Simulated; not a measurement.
# Optical response of YbB12, part 2 of 2

What colour and refractive index does YbB12 have at this level of theory?

DFT, PBEsol+U, plane-wave PAW, default files, scalar-relativistic, independent-particle optical response without local fields.

So far. Step 2 (Ground state and bands): There are states at the Fermi level within the smearing, so the occupations stay smeared and the carriers get a Drude term. The cell is left with a pressure of -0.7 GPa and forces up to 0.36 eV/Å, as it stands unrelaxed at this level.

### Step 3. Spectrum

The spectrum is a sum over vertical transitions between filled and empty bands at the fixed density, so many empty bands are needed.

This step: DFT, PBEsol+U, plane-wave PAW, default files, scalar-relativistic, independent-particle optical response without local fields.

input.yaml

```yaml
crystal:
  lattice:
    - [0.0, 3.73145, 3.73145]
    - [3.73145, 0.0, 3.73145]
    - [3.73145, 3.73145, 0.0]
  atoms:
    - { symbol: Yb, position: [0.0, 0.0, 0.0] }
    - { symbol: B, position: [0.5, 0.16148, 0.5] }
    - { symbol: B, position: [0.16148, 0.5, 0.83852] }
    - { symbol: B, position: [0.5, 0.83852, 0.5] }
    - { symbol: B, position: [0.83852, 0.5, 0.16148] }
    - { symbol: B, position: [0.5, 0.16148, 0.83852] }
    - { symbol: B, position: [0.16148, 0.5, 0.5] }
    - { symbol: B, position: [0.5, 0.83852, 0.16148] }
    - { symbol: B, position: [0.83852, 0.5, 0.5] }
    - { symbol: B, position: [0.16148, 0.83852, 0.5] }
    - { symbol: B, position: [0.5, 0.5, 0.16148] }
    - { symbol: B, position: [0.83852, 0.16148, 0.5] }
    - { symbol: B, position: [0.5, 0.5, 0.83852] }
kpoints:
  mp_grid: { grid: [6, 6, 6] }
scf:
  occupations: { method: fermi_dirac, width: 0.05 }
hamiltonian:
  xc: pbesol
  pseudopotentials: { kind: paw }
  hubbard: [{ species: Yb, l: f, u_eff: 6 }]
output:
  optics:
    e_range: [0, 12]
    de: 0.05
    sigma: 0.1
    drude_damping: 0.05
    nscf_kmesh: { grid: [6, 6, 6] }
    bands: { spectra_wanted_up_to: 12 }
```

Launch:

```
> dft run input.yaml --threads 8 --pin off --max-ram 16384MiB --backend cpu --events-out ev --progress --plain --runs-dir out
```

Numbers of over 12 decimals in the logs are rounded to 6 here.

What it wrote:

```text
[...]
Crystal: 13 atoms, lattice volume = 103.911 Å³
Basis set: ecut = 420 eV, 2085 PW (Γ)
Bands: 43, of which v1, the nominal top of the filled ones, is band 30 counted from 1 (29 counted from 0)
Symmetry: 48 space group operations
[...]
k-points: 16 of 216
[...]
SCF iter   1: F=—  HF=-15515.110932 eV  |F-HF|=—  |Δ(HF+E_count)|=         —  Δρ=2.07e-1  dr2=5.41e1  ethr=3.10e-3  ⟨swp⟩=5.8  Hψ=2827  notcnv=0  defer=15
[...]
SCF iter  16: F=-15510.303440 eV  HF=-15510.303440 eV  |F-HF|=1.82e-12  |Δ(HF+E_count)|=  2.36e-11  Δρ=5.09e-8  dr2=2.67e-12  ethr=1.00e-12  ⟨swp⟩=10.1  Hψ=2937  notcnv=0
SCF 1 converged in 16 iterations: F = -15510.303440 eV  dr2 = 2.67e-12
[...]
NSCF: frozen V_eff on 16 k-points
output.optics: what the bands over the 65 summed would add to eps1, eps2 and the energy-loss function is held between a lower and an upper bound (8 Lanczos steps). eps1, eps2 and their loss function (loss_summed_bands) are given on every row as the summed bands alone make them. Along an axis, on a row where the two bounds hold the loss function to about 1 % of the greater of itself and 0.5 % of |1/eps|, its cell (loss_completed) is given, with the completed eps1 and eps2 that it is formed of (a cell that is left empty reads nan in the table and null in the record). The two bounds hold it so along every axis on all 240 rows up to 12.000 eV. [rest of the remark cut]
SCF converged after 16 iterations
Free energy (F): -15510.303440 eV
[...]
Internal energy: -15510.288557 eV  (E = F + TS)
E sigma→0 (E₀):  -15510.295999 eV
Entropy (-TS):   -0.014884 eV (-1.145 meV/atom)
Fermi energy:    10.539111 eV
[...]
--- Band table (eV; the first three rows and the last of 16) ---
  k-point 0: bands = [... 26 lower, 10.0881, 10.0881, 10.6302, 10.6302, 14.5586, 14.5586, 14.5586, 16.4735, ... 9 higher]
  k-point 1: bands = [... 26 lower, 9.7092, 9.7698, 10.4961, 10.4961, 14.5140, 14.6057, 14.6057, 16.0234, ... 9 higher]
  k-point 2: bands = [... 26 lower, 9.5821, 9.5984, 10.5410, 10.5410, 13.8921, 13.8921, 14.4305, 15.0787, ... 9 higher]
  k-point 15: bands = [... 26 lower, 9.5882, 10.0025, 10.0460, 10.1128, 10.3013, 11.7428, 13.9644, 14.8653, ... 9 higher]
Occupation matrices written to <dir>
```

The job ended after 46 s (8 threads of Arm Neoverse V1, shared host; peak memory 1.6 GiB; 5.1 min of CPU time).

Read-outs, printed or worked out from the files:

| Quantity | Value |
| --- | --- |
| main peak of the optical conductivity above 1 eV, first axis | 9.486 eV |
| Drude plasma energy, first axis | 2.675 eV |
| bands summed | 65 |
| spectra valid up to | 17.43 eV |
| program's estimate of the k-sum error in Im epsilon | 0.12 % |
| electrons in the f-sum | 39.52 |

The Im ε, any direction has structure finer than the step of the table below, so its rows give means over 0.25 eV, whole bins alone (the curve runs from 0.3 to 12 eV). Peaks (eV: height): 0.500: 38.0, 8.250: 10.1.

Table of Im ε, any direction by photon energy; means over each step:

```
photon energy (eV)  Im ε, any direction
              0.50                 35.8
              0.75                 27.4
              1.00                 19.6
              1.25                 14.4
              1.50                 13.0
              1.75                 11.5
              2.00                 10.3
              2.25                 9.61
              2.50                 9.22
              2.75                 9.05
              3.00                 10.1
              3.25                 11.7
              3.50                 12.3
              3.75                 12.0
              4.00                 11.3
              4.25                 8.69
              4.50                 8.30
              4.75                 7.71
              5.00                 5.71
              5.25                 7.44
              5.50                 7.60
              5.75                 7.25
              6.00                 5.91
              6.25                 6.14
              6.50                 7.25
              6.75                 7.22
              7.00                 8.05
              7.25                 7.52
              7.50                 7.46
              7.75                 6.72
              8.00                 7.19
              8.25                 9.59
              8.50                 8.33
              8.75                 7.38
              9.00                 7.57
              9.25                 8.43
              9.50                 8.83
              9.75                 8.03
             10.00                 7.03
             10.25                 5.99
             10.50                 5.23
             10.75                 4.65
             11.00                 4.26
             11.25                 3.83
             11.50                 3.37
             11.75                 2.89
```

Re ε, any direction against photon energy:

```
photon energy (eV)  Re ε, any direction
               0.5                 3.54
               1.0                 1.28
               1.5                 5.36
               2.0                 5.95
               2.5                 6.86
               3.0                 8.62
               3.5                 5.63
               4.0                 1.70
               4.5                 2.17
               5.0                 2.36
               5.5                 2.74
               6.0                 2.16
               6.5                 3.41
               7.0                 3.14
               7.5                 1.84
               8.0                 3.39
               8.5               -0.194
               9.0                0.751
               9.5                -1.26
              10.0                -3.38
              10.5                -3.49
              11.0                -3.09
              11.5                -2.98
              12.0                -2.36
```

Table of reflectivity at normal incidence, any direction by photon energy; read off at these points:

photon energy (eV), reflectivity at normal incidence, any direction (%) and a bar from the least value:
```
    0.500       62.2 ##############################
    0.750       58.2 ###########################
    1.000       52.4 ######################
    1.250       43.9 ###############
    1.500       41.5 #############
    1.750       39.0 ###########
    2.000       36.7 #########
    2.250       35.3 ########
    2.500       34.7 #######
    2.750       34.5 #######
    3.000       36.5 #########
    3.250       38.9 ###########
    3.500       40.5 ############
    3.750       40.4 ############
    4.000       42.0 #############
    4.250       36.1 ########
    4.500       34.8 #######
    4.750       35.1 ########
    5.000       26.0 
    5.250       31.7 #####
    5.350       33.9 #######
    5.500       31.7 #####
    5.750       32.8 ######
    6.000       27.7 #
    6.250       27.2 #
    6.500       31.0 ####
    6.750       30.7 ####
    7.000       33.6 ######
    7.100       35.0 #######
    7.250       32.7 ######
    7.500       33.4 ######
    7.750       31.4 ####
    8.000       30.0 ###
    8.250       39.0 ###########
    8.350       40.8 ############
    8.500       39.4 ###########
    8.750       37.2 #########
    9.000       35.6 ########
    9.250       38.6 ##########
    9.500       43.5 ###############
    9.750       46.4 #################
   10.000       49.5 ###################
   10.250       49.0 ###################
   10.500       51.0 #####################
   10.750       49.3 ###################
   11.000       50.1 ####################
   11.250       50.3 ####################
   11.500       51.8 #####################
   11.600       52.3 ######################
   11.750       51.0 #####################
   12.000       48.2 ##################
```

Refractive index n and extinction k against photon energy:

```
photon energy (eV)      n     k
               0.5   4.56  4.16
               1.0   3.24  3.04
               1.5   3.12  2.09
               2.0   2.99  1.73
               2.5   3.03  1.52
               3.0   3.30  1.51
               3.5   3.10  2.00
               4.0   2.58  2.23
               4.5   2.32  1.79
               5.0   2.04  1.34
               5.5   2.31  1.61
               6.0   2.05  1.43
               6.5   2.40  1.53
               7.0   2.45  1.69
               7.5   2.19  1.72
               8.0   2.36  1.48
               8.5   2.00  2.05
               9.0   2.05  1.85
               9.5   1.97  2.26
              10.0   1.50  2.37
              10.5   1.18  2.21
              11.0   1.04  2.04
              11.5  0.873  1.93
              12.0  0.827  1.75
```

The loss function −Im 1/ε at q → 0, any direction has structure finer than the step of the table below, so its rows give means over 0.25 eV, whole bins alone (the curve runs from 0.3 to 12 eV). Peaks (eV: height): 4.950: 0.159, 6.000: 0.150, 7.800: 0.143, 8.850: 0.141.

The loss function −Im 1/ε at q → 0, any direction by energy loss; means over each step:

energy loss (eV), loss function −Im 1/ε at q → 0, any direction and a bar from the least value:
```
     0.50      0.028 
     0.75      0.037 ##
     1.00      0.051 ####
     1.25      0.064 #######
     1.50      0.066 #######
     1.75      0.070 ########
     2.00      0.073 ########
     2.25      0.072 ########
     2.50      0.070 ########
     2.75      0.066 #######
     3.00      0.059 ######
     3.25      0.062 ######
     3.50      0.067 #######
     3.75      0.075 #########
     4.00      0.086 ###########
     4.25      0.112 ###############
     4.50      0.113 ################
     4.75      0.126 ##################
     5.00      0.145 ######################
     5.25      0.102 ##############
     5.50      0.117 ################
     5.75      0.128 ###################
     6.00      0.147 ######################
     6.25      0.120 #################
     6.50      0.112 ################
     6.75      0.117 ################
     7.00      0.109 ###############
     7.25      0.125 ##################
     7.50      0.126 ##################
     7.75      0.139 #####################
     8.00      0.117 #################
     8.25      0.099 #############
     8.50      0.120 #################
     8.75      0.136 ####################
     9.00      0.131 ###################
     9.25      0.119 #################
     9.50      0.111 ###############
     9.75      0.113 ################
    10.00      0.117 ################
    10.25      0.128 ###################
    10.50      0.134 ####################
    10.75      0.148 ######################
    11.00      0.154 #######################
    11.25      0.161 #########################
    11.50      0.167 ##########################
    11.75      0.190 ##############################
```

From ε follow the optical constants at some laser and lamp lines:

```
wavelength (nm)     n      k  R (%)    1/α
           1550  3.58  3.470   56.6  36 nm
            800  3.10  2.058   41.1  31 nm
            633  2.99  1.754   37.0  29 nm
            532  3.01  1.571   35.1  27 nm
            450  3.10  1.457   34.5  25 nm
            405  3.34  1.605   37.6  20 nm
            308  2.53  2.222   41.8  11 nm
```

In reflection the computed colour is grey: x = 0.318, y = 0.331, luminous reflectivity 36 %.

### Step 4. What came out

```
gap on the path                                              : 0 eV
main peak of the optical conductivity above 1 eV, first axis : 9.49 eV
Drude plasma energy, first axis                              : 2.68 eV
```

At this level (PBEsol+U, independent particles) YbB12 is a metal with a Drude plasma energy of 2.7 eV; it reflects 35 % at 550 nm. Along x the bare Drude plasma energy is 2.7 eV; Re ε first rises through zero at 0.42 eV, far lower, because interband transitions screen the carriers. Im ε is 34 there, so the loss peak at that energy is weak. In reflection the computed colour is grey: x = 0.318, y = 0.331, luminous reflectivity 36 %. In the base run ε includes the program's bounded estimate of what the bands above those summed add. The carriers' damping of 0.05 eV is typed, not computed; at 0.8 eV the carriers give 3 % of Im ε along the first axis; the rest comes from the sum over bands, which at low energy also holds close bands and the noise of the mesh. Spin-orbit coupling is left out although heavy atoms are present. The Fermi-Dirac width of 0.05 eV acts as an electron temperature of 580 K in the carriers' term. Besides steps told in other documents, this task had 1 step that the program refused or didn't finish; those not told in a step above aren't shown.

[Logs are printed without paths, hosts, clocks, repeated set-up lines and the standing remarks that a program may print on its own settings, such as how far it seeks lower states.]

[Hosts, paths, dates, database ids (printed as entryN), source tags and the programs' standing remarks are cut or masked in the printed files.]
